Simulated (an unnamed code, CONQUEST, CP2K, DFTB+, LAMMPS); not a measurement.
# Codes compared on free surface of aqueous Sr2+ and acetate, 4.6 mol of salt per kg of water at 360 K (102 atoms)

How near do other programs and methods come to a plane-wave reference for free surface of aqueous Sr2+ and acetate, 4.6 mol of salt per kg of water at 360 K (102 atoms)? A plane-wave run serves as the reference.

Program: the unnamed code. Level of theory: Kohn-Sham DFT, PBE, PAW, plane waves. Results are calculated unless marked as measured.

## (1) The starting structure

The cell holds 102 atoms: 8 C, 32 O, 60 H and 2 Sr. Cell: a = 10.022 Å, b = 10.022 Å, c = 21.418 Å, α = 90.0°, β = 90.0°, γ = 90.0°. 24 H2O, 2 Sr2+, 4 acetate placed at random, at 1.48 g/cm³, as a film with 12 Å of vacuum; overlaps pushed apart, then 10 ps at 400 K with divalent ions of Li, Roberts, Chakravorty and Merz (J. Chem. Theory Comput. 9, 2733 (2013)); MMFF94 bonds, angles, torsions, charges and radii (Halgren, J. Comput. Chem. 17, 490 (1996)) in harmonic and 12-6 forms; SPC/E water (Berendsen, Grigera and Straatsma, J. Phys. Chem. 91, 6269 (1987)). Snapshot after 20 ps at 360 K and fixed volume. Vacuum lies along c.

## (2) Reference: unnamed code, plane waves

The PAW files are the set soft_2.

input.yaml

```yaml
crystal:
  lattice:
    - [10.02244, 0.0, 0.0]
    - [0.0, 10.02244, 0.0]
    - [0.0, 0.0, 21.41834]
  atoms:
    - { symbol: C, position: [0.731, 0.64711, 0.32544] }
    - { symbol: C, position: [0.7728, 0.58335, 0.387] }
    - { symbol: O, position: [0.76293, 0.45858, 0.39281] }
    - { symbol: O, position: [0.83439, 0.66163, 0.42332] }
    [... 92 atom lines left out ...]
    - { symbol: H, position: [0.3363, 0.26449, 0.71254] }
    - { symbol: O, position: [0.27388, 0.87648, 0.53842] }
    - { symbol: H, position: [0.18498, 0.91699, 0.52893] }
    - { symbol: H, position: [0.26753, 0.82251, 0.57758] }
    - { symbol: Sr, position: [0.49198, 0.98342, 0.49814] }
    - { symbol: Sr, position: [0.04773, 0.65262, 0.48179] }
kpoints:
  mp_grid: { grid: [1, 1, 1] }
hamiltonian:
  xc: pbe
scf:
  occupations: { method: fermi_dirac, width: 0.05 }
output:
  forces: true
  eigenvalues: true
  populations: true
```

Started as:

```sh
> dft run input.yaml --threads 4 --pin off --max-ram 8192MiB --backend cpu --events-out ev --progress --plain --runs-dir out
```

The program printed:

```text
[...]
Pseudopotentials: kind: paw
Pseudopotential: C, paw, valence charge 4, recommended cutoff 420 eV (normal), C.paw
Pseudopotential: O, paw, valence charge 6, recommended cutoff 420 eV (normal), O.paw
Pseudopotential: H, paw, valence charge 1, recommended cutoff 420 eV (normal), H.paw
Pseudopotential: Sr, paw, valence charge 10, recommended cutoff 420 eV (normal), Sr.paw
[...]
Crystal: 102 atoms, lattice volume = 2151.457 Å³
Basis set: ecut = 420 eV, 41979 PW (Γ), exchange–correlation on 144×144×288 points (8 copies of the dense FFT grid, shifted against one another)
Bands: 254, of which v1, the nominal top of the filled ones, is band 152 counted from 1 (151 counted from 0)
Symmetry: 1 space group operations
Space group: P1 (ITA 1), of the structure as read, at distance tolerance 1.3e-4 Å
k-points: 1
[...]
Initial density: superposition of atomic densities (neutral atoms: chi_scale 0, normalization atom), corrected by the library's trained network
Initial wavefunctions: pseudopotential atomic-orbital guess
[...]
SCF iter   1: F=—  HF=-28222.004583 eV  |F-HF|=—  |Δ(HF+E_count)|=         —  Δρ=2.49e-3  dr2=1.72e-1  ethr=1.77e-3  ⟨swp⟩=6.0  Hψ=1199  notcnv=0  defer=78
preconditioner: auto → Resta (q_TF=auto, 1.969 Å⁻¹)  ε∞=1.7  [insulator: Δε(μ)=4.403 eV  Ē_g=16.094 eV  σ=0.050 eV  W_gap=1.00  n_scr=256 (ndim 8)  ℏωp=13.9 eV  f_vac=0.577  D(μ)=0.00/eV (n_scr^D=0)  ε∞_Penn≈1.7  vacuum switching on, ρ_ref=1.9e-2 e/Å³]
[...]
SCF iter   8: F=—  HF=-28221.961809 eV  |F-HF|=—  |Δ(HF+E_count)|=   7.02e-7  Δρ=3.64e-6  dr2=1.94e-7  ethr=4.91e-10  ⟨swp⟩=2.0  Hψ=306  notcnv=0  defer=98
SCF iter   9: F=-28221.961809 eV  HF=-28221.961809 eV  |F-HF|=8.75e-9  |Δ(HF+E_count)|=   2.02e-7  Δρ=1.37e-6  dr2=3.02e-8  ethr=3.29e-11  ⟨swp⟩=23.0  Hψ=1987  notcnv=0
SCF 1 converged in 9 iterations: F = -28221.961809 eV  dr2 = 3.02e-8
[...]
SCF converged after 9 iterations
Free energy (F): -28221.961809 eV
Harris-Foulkes:  -28221.961809 eV  (|F-HF|=8.75e-9)
Internal energy: -28221.961809 eV  (E = F + TS)
E sigma→0 (E₀):  -28221.961809 eV
Fermi energy:    -1.450506 eV
--- Per-component energies (eV) ---
[...]
Σ components = -28221.961809   (vs F -28221.961809, Δ=0.00e0)
--- Forces (eV/Å), atoms counted from 1 ---
  atom   1  C     -0.21081825     1.32030789     0.90417027
  atom   2  C      1.12877011     1.32131074    -2.03944246
  atom   3  O     -0.54691805    -0.20433130    -0.51990496
  atom   4  O      0.17966065    -0.98607219     0.99193013
[...]
atom 102  Sr     1.08079297    -0.84838328    -0.27762660
  max |Σ_I F_I| component: 6.02e-5 eV/Å
--- Band table (eV) ---
  k-point 0: bands = ["-35.8441", "-35.1794", "-24.9348", "-24.7717", [... 238 levels ...], "6.9470", "7.0233", "7.0644", "7.1208", "7.1528", "7.1897", "7.2512", "7.2859", "7.3152", "7.3432", "7.4183", "7.5065"]
--- Löwdin populations: 102 sites ---
  site symbol       q [e]
     0      C      4.4866
     1      C      3.4015
     2      O      6.4527
[...]
101     Sr      8.2361
  spilling = 0.011582 (of n_electrons = 304.000000)
```

Run time: 13 s. Hardware: 4 threads of Intel Xeon 6975P-C (Granite Rapids), shared host; peak memory 2.1 GiB.

The run gave:

```
free energy                                      : -28221.9618 eV
free energy per atom                             : -276.6859 eV/atom
SCF cycles                                       : 9
r.m.s. force component                           : 0.7266 eV/Å
longest force                                    : 2.928 eV/Å
Fermi energy                                     : -1.451 eV
gap (highest filled to lowest empty level) : 4.336 eV
spilling of the projection                       : 0.01158
```

Neighbours are counted within 1.21 Å (H-O), 1.34 Å (H-C), 1.68 Å (O-C), 3.18 Å (O-Sr), 1.85 Å (C-C).

Length of the force by element and coordination:

| element | coordination | atoms | mean length of the force (eV/Å) | spread | least | most |
| --- | --- | --- | --- | --- | --- | --- |
| C | all | 8 | 2.27 | 0.537 | 1.36 | 2.93 |
| C | 3 | 4 | 2.72 | 0.123 | 2.61 | 2.93 |
| C | 4 | 4 | 1.82 | 0.401 | 1.36 | 2.44 |
| H | all | 60 | 1.08 | 0.418 | 0.412 | 2.40 |
| O | all | 32 | 0.950 | 0.456 | 0.312 | 2.41 |
| O | 1 | 3 | 1.22 | 0.438 | 0.782 | 1.82 |
| O | 2 | 19 | 1.05 | 0.481 | 0.386 | 2.41 |
| O | 3 | 10 | 0.687 | 0.244 | 0.312 | 1.02 |
| Sr | all | 2 | 0.970 | 0.432 | 0.539 | 1.40 |
| Sr | 7 | 1 | 1.40 | 0 | 1.40 | 1.40 |
| Sr | 8 | 1 | 0.539 | 0 | 0.539 | 0.539 |

Löwdin charges by element and coordination (they lack the spilled electrons, 0.035 e an atom on average):

```
element  coordination  atoms  mean charge (e)  spread   least    most
      C           all      8           0.0423   0.548  -0.530   0.599
      C             3      4             0.59  0.0086   0.576   0.599
      C             4      4           -0.505  0.0158  -0.530  -0.487
      H           all     60            0.351  0.0723   0.179   0.414
      O           all     32           -0.668   0.102  -0.781  -0.442
      O             1      3           -0.454  0.0103  -0.467  -0.442
      O             2     19           -0.656   0.078  -0.735  -0.497
      O             3     10           -0.755  0.0156  -0.781  -0.733
     Sr           all      2             1.76  0.0022    1.76    1.76
     Sr             7      1             1.76       0    1.76    1.76
     Sr             8      1             1.76       0    1.76    1.76
```

The levels nearest the highest filled one (over half full), pooled over k-points and spins:

```
level less the highest filled one (eV)  occupation
                                -0.287           2
                                -0.268           2
                                -0.178           2
                                -0.144           2
                               -0.0695           2
                                     0           2
                                  4.34           0
                                  4.60           0
                                  4.64           0
                                  4.77           0
                                  5.19           0
                                  5.24           0
```

## (3) Local order

Normalised to the volume that the atoms fill. Pair distribution functions g(r), in bins of 0.2 Å:

```csv
r (Å),total,H-H,H-O,H-C,H-Sr,O-O,O-C
0.90,2.27,0.00,6.15,0.00,0.00,0.00,0.00
1.10,3.15,0.00,6.05,9.86,0.00,0.00,0.00
1.30,0.47,0.00,0.00,0.00,0.00,0.00,9.60
1.50,0.48,0.00,0.87,0.00,0.00,0.00,0.00
1.70,1.53,3.18,1.16,0.00,0.00,0.00,0.00
1.90,0.62,0.96,0.77,0.00,0.00,0.00,0.00
2.10,0.61,0.74,0.29,2.48,0.00,0.20,0.00
2.30,0.72,0.80,0.56,0.80,0.00,0.57,2.08
2.50,0.93,1.16,0.40,1.14,0.00,1.48,0.65
2.70,0.99,0.93,0.77,1.00,0.00,2.00,0.00
2.90,1.05,0.92,1.16,0.49,0.48,2.02,0.22
3.10,1.26,1.01,1.52,0.84,2.91,1.77,0.60
3.30,1.28,0.83,1.71,0.84,3.74,1.39,1.25
3.50,1.12,1.04,1.19,1.24,2.34,0.71,1.08
3.70,1.06,1.07,1.17,0.80,0.92,0.90,1.41
3.90,0.94,0.97,0.92,1.09,0.28,0.70,1.13
4.10,1.06,1.01,1.03,1.04,0.50,1.26,1.69
4.30,1.02,1.05,1.02,1.05,0.23,1.19,0.82
4.50,0.84,0.83,0.71,0.85,1.01,1.17,0.95
4.70,0.91,0.92,0.89,0.93,0.74,1.08,0.60
4.90,0.81,0.70,0.81,0.63,2.03,0.91,1.17
5.10,0.84,0.89,0.86,0.51,1.10,0.99,0.66
5.30,0.87,0.71,0.97,0.87,1.44,0.92,0.82
5.50,0.90,0.83,0.94,0.74,2.29,0.69,1.02
5.70,0.85,0.69,1.02,0.72,1.25,0.88,1.05
5.90,0.92,1.02,0.77,1.00,0.70,1.05,0.98
6.10,0.79,0.69,0.84,0.82,1.42,0.72,0.82
6.30,0.88,0.96,0.83,0.74,0.50,0.94,0.86
```

Bonds by pair of elements; cutoffs follow the first minimum of g(r), held within bounds set by covalent radii, and pairs that aren't listed don't count as bonded:

| pair A-B | cutoff (Å) | bonds | mean length (Å) | spread (Å) | shortest (Å) | B about A | A about B |
| --- | --- | --- | --- | --- | --- | --- | --- |
| H-O | 1.21 | 48 | 1 | 0 | 1 | 0.8 | 1.5 |
| H-C | 1.34 | 12 | 1.11 | 0.04 | 1.05 | 0.2 | 1.5 |
| O-C | 1.68 | 8 | 1.26 | 0.013 | 1.23 | 0.25 | 1 |
| O-Sr | 3.18 | 15 | 2.62 | 0.127 | 2.40 | 0.469 | 7.5 |
| C-C | 1.85 | 4 | 1.52 | 0.013 | 1.51 | 1 | 1 |

How many atoms have how many bonded neighbours:

```csv
element,mean,1,2,3,4,7,8
C,3.5,0,0,4,4,0,0
H,1,60,0,0,0,0,0
O,2.22,3,19,10,0,0,0
Sr,7.5,0,0,0,0,1,1
```

Hydrogen bonds between water molecules (O–O under 3.5 Å, H–O···O angle under 30°):

```csv
hydrogen bonds to other water,molecules
0,1
1,10
2,7
3,4
4,2
```

First shells of the ions:

```
ion  count                 shell  mean number
 Sr      2  water O within 3.4 A            5
```

## (4) The ladder

The programs:
- CONQUEST 1.3: pseudo-atomic orbitals (double zeta with polarisation, or contracted to multi-site or on-site support functions) with norm-conserving potentials on an integration grid.
- CP2K 2026.2: Gaussian basis with GTH pseudopotentials and a plane-wave density; labels give functional, basis (MOLOPT sets; SR short-range, UZH the newer set with its own potentials), grid cutoff/relative cutoff and solver (OT: orbital transformation; TRS4, TC2, SIGN: linear-scaling purification with its sparsity filter), or its built-in tight binding.
- DFTB+ 25.1: tight binding, with Slater–Koster sets (DFTB) or xTB through its tblite library.

All use the same cell and atoms; the electronic-structure runs use the same k-mesh, and an electronic temperature of 580 K (0.05 eV) where levels are smeared.

Differences are against the plane-wave reference, forces as r.m.s. over components; share is that over the reference's r.m.s. force, slope the least-squares factor from reference forces to these. Total energies of different programs have different zeros and aren't compared.

| run | Δ force, r.m.s. (meV/Å) | share (%) | slope | Δ gap (eV) | cores | CPU time | memory (GiB) |
| --- | --- | --- | --- | --- | --- | --- | --- |
| reference | - | - | - | - | 4 | 48 s | 2.1 |
| CONQUEST LDA, grid 120 Ha | 372 | 51.2 | 0.854 | -0.0286 | 4 | - | - |
| CONQUEST PBE, grid 120 Ha | 238 | 32.7 | 0.966 | 0.115 | 4 | - | - |
| CONQUEST PBE, grid 40 Ha (coarse) | 1439 | 198 | 0.818 | 0.0727 | 2 | - | - |
| CP2K GFN1-xTB, OT DIIS | 464 | 63.9 | 0.933 | - | 1 | - | - |
| CP2K PBE+D3, DZVP-MOLOPT-SR, 600/50 Ry, OT DIIS | 91.9 | 12.6 | 1.036 | 0.278 | 2 | - | - |
| CP2K PBE, DZVP-MOLOPT-SR, 600/50 Ry, OT DIIS | 92.2 | 12.7 | 1.036 | 0.278 | 2 | - | - |
| DFTB+ GFN1-xTB | 411 | 56.6 | 0.926 | 0.720 | 1 | - | - |
| DFTB+ GFN2-xTB | 427 | 58.8 | 0.905 | -0.768 | 1 | - | - |

Rows marked coarse were listed beforehand as settings not expected to be converged; some can still land near the reference.

CPU time is summed over cores on a shared host, where runs went side by side, so it is rough.

Left out of this page: CONQUEST PBE, grid 120 Ha, multi-site 5 bohr (stopped by an internal error of the program).

Mean charges by element (e), by run and scheme:

```csv
run,scheme,C,O,H,Sr
reference,Löwdin,+0.04,-0.67,+0.35,+1.76
"CP2K GFN1-xTB, OT DIIS",Mulliken,+0.23,-0.68,+0.29,+1.19
"CP2K PBE+D3, DZVP-MOLOPT-SR, 600/50 Ry, OT DIIS",Mulliken,0.00,-0.34,+0.13,+1.38
"CP2K PBE+D3, DZVP-MOLOPT-SR, 600/50 Ry, OT DIIS",Hirshfeld,+0.04,-0.24,+0.11,+0.50
"CP2K PBE, DZVP-MOLOPT-SR, 600/50 Ry, OT DIIS",Mulliken,0.00,-0.34,+0.13,+1.38
"CP2K PBE, DZVP-MOLOPT-SR, 600/50 Ry, OT DIIS",Hirshfeld,+0.04,-0.24,+0.11,+0.50
DFTB+ GFN1-xTB,Mulliken,+0.22,-0.67,+0.30,+0.91
DFTB+ GFN2-xTB,Mulliken,+0.11,-0.58,+0.27,+0.63
```

The reference's Löwdin charges lack the electrons that the projection spills, 0.035 e an atom on average.

Within one program, basis, potentials and functional, energies share a zero. Each run against its twin at the usual cutoff or grid and solver:

```csv
run,twin,Δ energy (meV/atom),"Δ force, r.m.s. (meV/Å)"
"CONQUEST PBE, grid 40 Ha",grid 120 Ha,-113,1392
```

## (5) What came out

| Item | Value |
| --- | --- |
| reference r.m.s. force component | 0.727 eV/Å |
| nearest in forces | a tie at 13 % of 2 runs: CP2K PBE+D3, DZVP-MOLOPT-SR, 600/50 Ry, OT DIIS; CP2K PBE, DZVP-MOLOPT-SR, 600/50 Ry, OT DIIS |
| farthest in forces | CONQUEST PBE, grid 40 Ha (coarse), 198 % |

What this shows: The PBE runs in local orbitals, coarse settings apart, differ by 13 % (CP2K PBE, DZVP-MOLOPT-SR, 600/50 Ry, OT DIIS) to 33 % (CONQUEST PBE, grid 120 Ha); basis, grid and potentials can all enter. Tight binding differs by 57 % (DFTB+ GFN1-xTB) to 64 % (CP2K GFN1-xTB, OT DIIS); it is another model, with fitted parameters of its own, and the xTB methods hold dispersion. Rows with another functional or a dispersion term differ by 13 % (CP2K PBE+D3, DZVP-MOLOPT-SR, 600/50 Ry, OT DIIS) to 51 % (CONQUEST LDA, grid 120 Ha), which mixes the change of model with differences of basis and potentials. Runs with settings chosen to be coarse differ by 198 % (CONQUEST PBE, grid 40 Ha), their programs' other errors included. At the same functional, gaps differ from the reference's 4.34 eV by between +0.07 and +0.28 eV. Charges hang on model, scheme and program or settings: among these rows the mean for Sr runs from +0.50 to +1.76 e. In the reference: filled and empty levels are parted by 4.34 eV (at Γ alone); a semilocal functional tends to put such gaps too low. In the reference: mean Löwdin charges: C +0.04, H +0.35, O -0.67, Sr +1.76 e (they miss 1.2 % of the electrons, so they add up to more than the cell's charge). Periodic xTB results under one method name differ between programs and library versions (DFTB+ here holds tblite 0.3). With short bonds to hydrogen, sets of potentials differ among themselves by several per cent in forces even at converged cutoffs, so the reference isn't exact here either. The network of contacts between molecules at the start is that of the classical potential that made the cell, and needn't be the one that DFT or experiment would give. The concentration wasn't checked against solubility and may exceed it. The reference's PBE has no dispersion term, which matters for the binding between molecules or layers. The electronic-structure runs sample only Γ, in a cell whose shortest periodic width is 10 Å.

[Also dropped from logs without a mark: logging warnings of Python, and SIESTA's first energy breakdown and zero terms.]

[Logs are printed without paths, hosts, clocks, repeated set-up lines and the standing remarks that a program may print on its own settings, such as how far it seeks lower states.]

[Hosts, paths, dates, database ids (printed as entryN), source tags and the programs' standing remarks are cut or masked in the printed files.]

[The MMFF94 radii named for the starting cell were scaled by 0.96; in molecules described by MMFF94, hydrogen bound to N, O or S took a small fixed 12-6 site in their place.]
